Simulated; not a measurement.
# Pt_B (−1) in a 54-atom cell of BP (F-43m), part 2 of 2

Aim: the structure, spin and electronic states of Pt_B in BP (F-43m) with charge −1. The model is a cell of 54 host atoms with 1 B taken out and 1 Pt put in.

Plane-wave PAW DFT, r2SCAN and PBEsol; relaxation and single points of a defect supercell at fixed charge in a uniform background.

So far: Starting point; Geometry, r2SCAN.

### 3. Single point

Level of this step: plane-wave PAW DFT, r2SCAN; single point of a charged defect supercell on the structure relaxed with r2SCAN; PAW set soft_1.

This run also reports how far each state near the gap is spread.

The input, qm1.point/input.yaml:

```yaml
crystal:
  checkpoint: "../qm1.relax.run"
  host: checkpoint
total_charge: -1
basis:
  ecutwfc: 500
  xc_grid: 2
hamiltonian:
  xc: r2scan
  pseudopotentials: { kind: paw, paw: { folder: soft_1 } }
kpoints:
  mp_grid: { grid: [2, 2, 2], shift: [0.5, 0.5, 0.5] }
scf:
  occupations: { method: fixed }
  max_iter: 80
output:
  forces: true
  eigenvalues: true
  charged_corrections:
    epsilon: 9.31
    static_epsilon: 9.42
    defect_position: [0.666667, 0.333333, 0.666667]
  eigenstates: { localisation: true }
  populations: true
  band_densities: [{ bands: [v1, v1] }, { bands: [c1, c1] }]
  write_density: true
  write_potential: true
  volumetric_format: npy
checkpoint:
  read: "../qm1.relax.run"
  write: "../qm1.point.run"
  compress: false
  write_wavefunctions: false
  write_every: 100000
```

Launch:

```
dft run input.yaml --threads 4 --pin off --max-ram 7536MiB --backend cpu --events-out ev --progress --plain --runs-dir out
```

Numbers of over 12 decimals in the logs are rounded to 6 here.

What it wrote:

```text
[...]
crystal.checkpoint: the structure is that of <dir>, a `relax` run, at its step 10: its result, under r2scan at a charge of -1 e; 54 atoms read, 0 with a starting moment; crystal.structure_sha256 for this input is
[...]
Crystal: 54 atoms, lattice volume = 630.129 Å³
Basis set: ecut = 500 eV, 16049 PW (Γ), exchange–correlation on 144×144×144 points (8 copies of the dense FFT grid, shifted against one another)
Bands: 170, of which v1, the nominal top of the filled ones, is band 116 counted from 1 (115 counted from 0)
Symmetry: 1 space group operations
[...]
k-points: 4 of 8 (time reversal used)
[...]
Stability of the state it starts from, as read at its close in the unpolarized treatment: not read negative (Ritz values of 1 − χ₀K, real part plus size of imaginary part, from 1.0 to 1.4, by its mixing steps under no symmetry)
[...]
SCF iter   1: F=—  HF=-37117.885446 eV  |F-HF|=—  |Δ(HF+E_count)|=         —  Δρ=9.95e-7  dr2=5.29e-9  dr2_τ=3.00e-10  ethr=7.22e-12  ⟨swp⟩=3.0  Hψ=1610  notcnv=0
[...]
SCF iter   2: F=-37117.885446 eV  HF=-37117.885446 eV  |F-HF|=8.08e-10  |Δ(HF+E_count)|=   1.31e-9  Δρ=6.02e-7  dr2=2.00e-9  dr2_τ=7.57e-11  ethr=2.28e-12  ⟨swp⟩=8.5  Hψ=3123  notcnv=0
SCF 1 converged in 2 iterations: F = -37117.885446 eV  dr2 = 2.00e-9
[...]
SCF converged after 2 iterations
Free energy (F): -37117.885446 eV
[...]
Internal energy: -37117.885446 eV  (E = F + TS)
E sigma→0 (E₀):  -37117.885446 eV
Fermi energy:    11.273754 eV
[...]
--- Forces (eV/Å), atoms counted from 1 ---
  atom   1  B      0.00017961     0.00067300    -0.00047872
  atom   2  P      0.00066700     0.00193885    -0.00394778
  [... 2 atoms left out ...]
  atom   5  B     -0.00195326     0.00025464     0.00088605
  [... 3 atoms left out ...]
  atom   9  B     -0.00082027     0.00015293    -0.00067628
  [... 12 atoms left out ...]
  atom  22  P     -0.00141297     0.00107982     0.00333384
  [... 1 atom left out ...]
  atom  24  P      0.00030837    -0.00044697     0.00360075
  atom  25  B      0.00064128     0.00026953     0.00022940
  [... 2 atoms left out ...]
  atom  28  P      0.00103184     0.00033428     0.00008078
  [... 8 atoms left out ...]
  atom  37  B     -0.00175203     0.00029427     0.00069031
  [... 2 atoms left out ...]
  atom  40  P     -0.00349789     0.00333585     0.00112530
  [... 2 atoms left out ...]
  atom  43  B      0.00085490     0.00042520    -0.00085482
  [... 3 atoms left out ...]
  atom  47  Pt    -0.00154264    -0.00527476    -0.00000162
  [... 7 atoms left out ...]
  max |Σ_I F_I| component: 6.44e-3 eV/Å
--- Charged-cell corrections in eV (Makov–Payne, q = -1.000 e, ε = 9.310 of the electrons, 9.420 with the ions) ---
[...]
E_corr1          = +0.260537  (monopole, q²α_M/2εL)
  F Makov-Payne    = n/a  (the rows are of the electrons' constant alone; dft place-levels tells what screens the charge)
[...]
--- Band table (eV) ---
[...]
[... further k-points left out ...]
--- Löwdin populations: 54 sites ---
  site symbol       q [e]
     0      B      3.6480
     1      P      4.3087
  [... 2 atoms left out ...]
     4      B      3.6743
  [... 3 atoms left out ...]
     8      B      3.6651
  [... 12 atoms left out ...]
    21      P      4.6774
  [... 1 atom left out ...]
    23      P      4.4399
    24      B      3.6652
  [... 2 atoms left out ...]
    27      P      4.5394
  [... 8 atoms left out ...]
    36      B      3.6744
  [... 2 atoms left out ...]
    39      P      4.4389
  [... 2 atoms left out ...]
    42      B      3.6875
  [... 3 atoms left out ...]
    46     Pt     17.6222
  [... 7 atoms left out ...]
  spilling = 0.009365 (of n_electrons = 232.000000)
--- Band densities, each state counted as filled ---
  window                                       electrons  max residual (eV)  cut levels
  bands: [v1, v1]                               2.000000             3.3e-9           0
  bands: [c1, c1]                               2.000000             1.7e-5           0
```

Wall time 23 s (4 threads of Arm Neoverse V2, shared host); peak memory 2.7 GiB.

From eigenstates.tsv, first k-point; energies on the run's zero. The participation number counts the atoms that a state is spread over, of 54; bands count from 0.

```
spin  band  energy (eV)  occupation  participation  largest share on  share
both   110        8.411        2.00           43.6               P22   0.04
both   111        8.438        2.00           48.1               B21   0.03
both   112        9.126        2.00           45.6               B27   0.03
both   113        9.134        2.00           45.8                B1   0.03
both   114       10.472        2.00            9.6              Pt47   0.22
both   115       11.274        2.00           12.6              Pt47   0.19
both   116       11.403        0.00           15.0              Pt47   0.18
both   117       11.585        0.00           51.2               P16   0.03
both   118       11.604        0.00           42.3              Pt47   0.07
both   119       11.619        0.00           50.0              Pt47   0.04
both   120       11.822        0.00           46.0               P46   0.03
```

Löwdin populations of the atoms near the centre, and their excess over far atoms of the same element, which can also hold differences between inequivalent host sites (the log counts sites from 0):

```
atom  distance from the centre (Å)  electrons  excess
Pt47                          0.14     17.622       -
 P24                          2.12      4.440   0.139
 P40                          2.12      4.439   0.138
 P28                          2.23      4.539   0.239
 P22                          2.31      4.677   0.377
 B25                          3.20      3.665   0.020
  B9                          3.21      3.665   0.020
 B37                          3.22      3.674   0.030
```

Smooth density of the highest filled band in the ac plane at fractional y = 0.333, through the centre, with atoms of B and Pt within 0.45 Å of it.

Ten steps, logarithmic in the rise over the least value, from '0' (0.00 Å⁻³) to '9' (0.29 Å⁻³), each cell a mean:
```
000000011011112345410000011
000000000001222223320000011
000001110000123332210000000
000001221000012344321000000
000000221001122235543100000
110000012101234445665310000
332111111211344566676531121
343223332221344478666542234
444333444211355489865554235
433333444211246657765244324
332222343212225664455223323
221111222112332455444212221
010000111001233234433210121
000000000000122212222100011
100000000000001111210000001
100000000000001222221000000
100000000000013344312210001
100000000000013454311221101
000000000000012344320122100
000000000000012333210001100
000000000000001233210000000
000000000000011234321000000
000000000000012334431000000
000000011011013444332000000
```
Columns run along a (9.6 Å), rows up along c (9.6 Å). Atoms in or near the plane, at fractional coordinates: B at (0.00, 0.00), B at (0.00, 0.33), B at (0.00, 0.67), B at (0.33, 0.00), B at (0.33, 0.33), B at (0.33, 0.67), B at (0.67, 0.00), B at (0.67, 0.33), Pt at (0.66, 0.66).

Smooth density of the lowest empty band in the ac plane at fractional y = 0.333, through the centre, with atoms of B and Pt within 0.45 Å of it.

Ten steps, logarithmic in the rise over the least value, from '_' (0.00 Å⁻³) to '@' (0.24 Å⁻³), each cell a mean:
```
__..____..........::==------::..____............______
______......::......::::::::------::........::..______
__________..::::..____..--==++**++==--..____........__
____________....______::--++******++==::________......
______________________::==++++++==----::..______..::..
..________....________::==++**++****--......______....
....____....::::..____..--++####%%@@##::__..::..__....
..::::::::..::--::::::..::==**%%##%%%%##==::----::....
__--------::::::::--==--..::==**++**%%@@%%::++++==::__
__..::--==--::::::::----::..::----**##%%##--++**++--__
......::----::......::--::....::--++####**++****++--..
--::..__..........__....::......::==++****++++++++::::
----::______....________....::::..::--==++======--::--
----::..__________________..::----::..::------::..::--
--::....____________________..--====::............::==
------::..__________________..::----::..________..::--
--++++==--::..______________....::::::..______........
::==++++++--::..________........::::--::..____..::....
..::--======--::..________..::::::::::::..____..::::..
____..::::--====--..________::----::......______......
________..--==++==::________..--==--::..__________..__
__________::==++++--........__..----::..__________..__
__________..--++++--::::--::....::--::..__________....
____________..--------------::..__........____________
```
Columns run along a (9.6 Å), rows up along c (9.6 Å). Atoms in or near the plane, at fractional coordinates: B at (0.00, 0.00), B at (0.00, 0.33), B at (0.00, 0.67), B at (0.33, 0.00), B at (0.33, 0.33), B at (0.33, 0.67), B at (0.67, 0.00), B at (0.67, 0.33), Pt at (0.66, 0.66).

Electrostatic potential energy in the ac plane at fractional y = 0.333, through the centre, with atoms of B and Pt within 0.45 Å of it. With pseudopotentials it is smooth inside the atoms' cores, unlike the true potential.

Ten even steps from '_' (-33 eV) to '@' (12 eV), each cell a mean:
```
__..++%%########--____**%%##**####--__..**%%########--
++++##%%**--==**##++==##%%**--==**##**++##%%**--==**##
%%%%@@%%##--..==##%%%%@@@@##++--++%%@@@@@@%%##--::==##
@@@@@@@@%%**====##@@@@@@@@@@%%****%%@@@@@@@@%%**====##
@@@@@@@@@@@@####%%@@@@@@@@@@@@%%##%%@@@@@@@@@@@@%%##%%
%%@@@@@@@@@@%%####%%@@@@@@@@%%++--==##@@@@@@@@@@%%####
--##@@@@@@@@##--::==%%@@@@@@##::____..++@@@@@@@@%%==..
__::##@@@@@@%%--____--%%@@@@%%--________++@@@@@@%%++__
__..++%%######**::__..##%%%%%%**..______::##%%##%%##--
++++####**--==**##++++##%%######++..____..####++++**##
%%%%%%%%**--::==##%%%%%%%%**++**####++==++%%%%++--==##
%%@@@@@@%%**====##@@@@@@@@##++++##%%@@%%@@@@@@##++==**
%%@@@@@@@@%%####%%@@@@@@@@@@%%##%%@@@@@@@@@@@@@@%%####
%%@@@@@@@@@@%%####%%@@@@@@@@@@%%####%%@@@@@@@@@@%%####
--##@@@@@@@@%%==::--##@@@@@@@@%%==::==%%@@@@@@@@%%==..
__::##@@@@@@%%==____::##@@@@@@%%==____--%%@@@@@@%%==__
__..**%%########--__..**%%######**::__..**%%########--
++++##%%**--==**##++==##%%**--==**##====##%%**--==**##
%%%%@@%%##--::==##%%%%%%%%**--..==##%%%%%%%%**--::==##
@@@@@@@@%%**====##@@@@@@@@%%**====##@@@@@@@@%%**====##
@@@@@@@@@@@@%%##%%@@@@@@@@@@%%####%%@@@@@@@@@@@@%%##%%
%%@@@@@@@@@@%%####%%@@@@@@@@@@%%####%%@@@@@@@@@@%%####
--##@@@@@@@@%%==..--##@@@@@@@@%%==..--##@@@@@@@@%%==..
__::##@@@@@@%%==____::##%%%%%%%%==____::##@@@@@@%%==__
```
Columns run along a (9.6 Å; values clipped at the 3rd and 97th percentile), rows up along c (9.6 Å). Atoms in or near the plane, at fractional coordinates: B at (0.00, 0.00), B at (0.00, 0.33), B at (0.00, 0.67), B at (0.33, 0.00), B at (0.33, 0.33), B at (0.33, 0.67), B at (0.67, 0.00), B at (0.67, 0.33), Pt at (0.66, 0.66).

### 4. Single point, PBEsol

PBEsol on the same structure is run to see how far the result rests on the functional, though not on the errors that semilocal functionals share.

The input, qm1.pbesol/input.yaml:

```yaml
crystal:
  checkpoint: "../qm1.relax.run"
  host: checkpoint
total_charge: -1
basis:
  ecutwfc: 420
  xc_grid: 2
hamiltonian:
  xc: pbesol
  pseudopotentials: { kind: paw, paw: { folder: soft_1 }, xc_functional: pbe }
kpoints:
  mp_grid: { grid: [2, 2, 2], shift: [0.5, 0.5, 0.5] }
scf:
  occupations: { method: fermi_dirac, width: 0.01 }
  max_iter: 80
output:
  forces: true
  eigenvalues: true
  charged_corrections:
    epsilon: 9.31
    static_epsilon: 9.42
    defect_position: [0.666667, 0.333333, 0.666667]
checkpoint:
  write: "../qm1.pbesol.run"
  compress: false
  write_wavefunctions: false
  write_every: 100000
```

What it wrote:

```text
[...]
Crystal: 54 atoms, lattice volume = 630.129 Å³
Basis set: ecut = 420 eV, 12339 PW (Γ), exchange–correlation on 144×144×144 points (8 copies of the dense FFT grid, shifted against one another)
Bands: 170, of which v1, the nominal top of the filled ones, is band 116 counted from 1 (115 counted from 0)
Symmetry: 1 space group operations
[...]
k-points: 4 of 8 (time reversal used)
[...]
SCF iter   1: F=—  HF=-36369.834220 eV  |F-HF|=—  |Δ(HF+E_count)|=         —  Δρ=1.04e-1  dr2=1.07e2  ethr=3.10e-3  ⟨swp⟩=8.0  Hψ=3543  notcnv=0  defer=53
[...]
SCF iter   9: F=-36345.916222 eV  HF=-36345.916222 eV  |F-HF|=6.23e-8  |Δ(HF+E_count)|=   4.95e-7  Δρ=2.53e-6  dr2=8.91e-8  ethr=4.31e-11  ⟨swp⟩=17.2  Hψ=5457  notcnv=0
SCF 1 converged in 9 iterations: F = -36345.916222 eV  dr2 = 8.91e-8
[...]
SCF converged after 9 iterations
Free energy (F): -36345.916222 eV
[...]
Internal energy: -36345.909235 eV  (E = F + TS)
E sigma→0 (E₀):  -36345.912728 eV
Entropy (-TS):   -0.006988 eV (-0.129 meV/atom)
Fermi energy:    10.888720 eV
[...]
--- Forces (eV/Å), atoms counted from 1 ---
  atom   1  B      0.00545384    -0.00298194     0.00484131
  atom   2  P      0.00473905    -0.00223583    -0.00221334
  [... 2 atoms left out ...]
  atom   5  B     -0.02479598    -0.00516904    -0.05093637
  [... 3 atoms left out ...]
  atom   9  B      0.00968618     0.03763598    -0.04312764
  [... 12 atoms left out ...]
  atom  22  P     -0.08773639    -0.16688659    -0.08143495
  [... 1 atom left out ...]
  atom  24  P      0.20293345    -0.08156171    -0.10543566
  atom  25  B     -0.04257741     0.03675978     0.01255666
  [... 2 atoms left out ...]
  atom  28  P     -0.05598483    -0.02404630    -0.05529508
  [... 8 atoms left out ...]
  atom  37  B     -0.05236646    -0.00361338    -0.02273100
  [... 2 atoms left out ...]
  atom  40  P     -0.11054408    -0.07914834     0.20300980
  [... 2 atoms left out ...]
  atom  43  B     -0.00986035     0.00506047     0.05668675
  [... 3 atoms left out ...]
  atom  47  Pt    -0.07420325     0.16397367    -0.07102186
  [... 7 atoms left out ...]
  max |Σ_I F_I| component: 2.87e-5 eV/Å
[...]
E_corr1          = +0.260537  (monopole, q²α_M/2εL)
[...]
--- Band table (eV) ---
[...]
[... further k-points left out ...]
```

Elapsed: 28 s, on 4 threads; peak memory 2.2 GiB.

Under PBEsol at a 2×2×2 shifted mesh the largest force component on this structure is 0.20 eV/Å, so it isn't at rest in these settings.

From the caveats of place-levels on the r2SCAN run of this state at a 2×2×2 shifted mesh, each cut to its opening words:

- charge −1: it parts from the run at its places by a charge that spreads by about 1.4 Å along one vector (1.4 Å or more is wide), by its potential at epsilon 9.31, taken [...]
- charge −1: its alignment with the host at atomic sites is doubtful: the mean over the far sites moves by +0.1436 eV from their farther parts to their nearer, more than [...]
- charge −1: filled levels lie above empty ones at the fixed electron count

### 5. What came out

```
charge                                                                 : −1
total moment                                                           : none, the run has no spin polarisation
energy gained in the first finished relaxation of this state as set up : 5.27 eV, from the randomly displaced start
largest displacement from the ideal sites (r2SCAN)                     : 0.35 Å
neighbours of Pt47 (r2SCAN)                                            : P 2.19, P 2.19, P 2.20, P 2.20, B 3.15, B 3.15, B 3.17, B 3.17 Å
move of Pt47 off its site                                              : 0.14 Å
states at the filling edge                                             : highest filled above lowest empty
```

In words: At charge −1 the cell relaxes by 5.27 eV from its start (a figure that depends in part on that start) in its first finished relaxation; after the last one (r2SCAN) atoms stand up to 0.35 Å from the ideal sites. place-levels (r2SCAN) holds charge −1 at 0 μB (lowest) and 2 μB (0.02 eV over the lowest), and puts (0/−1) at 1.39 eV above the valence top, with a gap of 1.41 eV. The energy fell by 5.267 eV from the randomly displaced start; against the sites as typed, P22 ends farthest off, by 0.35 Å, once the mean shift is taken out. Against a neutral run at the same places, place-levels reads the difference in charge as wide (1.37 Å where it is widest against the cell, wide from 1.36 Å); the carrier so read can be that of either run. Under r2SCAN at a 2×2×2 shifted mesh, the highest filled level lies above the lowest empty one, over k-points or spin channels, which fixed occupations don't describe. Under PBEsol at a 2×2×2 shifted mesh, the place-levels run that reads this state adds a band-filling term of -0.06 eV, which it does where it finds carriers beyond a band edge of the host. What this leaves open: r2SCAN makes the gap too small and tends to spread out bound carriers; spin–orbit coupling, which can matter with heavy atoms, is left out.

[Logs are printed without paths, hosts, clocks, repeated set-up lines and the standing remarks that a program may print on its own settings, such as how far it seeks lower states.]

[Hosts, paths, dates, database ids (printed as entryN), source tags and the programs' standing remarks are cut or masked in the printed files.]

[A defect's name tells the site on which it was built; relaxed atoms can leave that site.]

[For some hosts the program warned that the k-mesh of the response run may be too coarse for force constants and the static dielectric constant; such warnings are not shown here.]
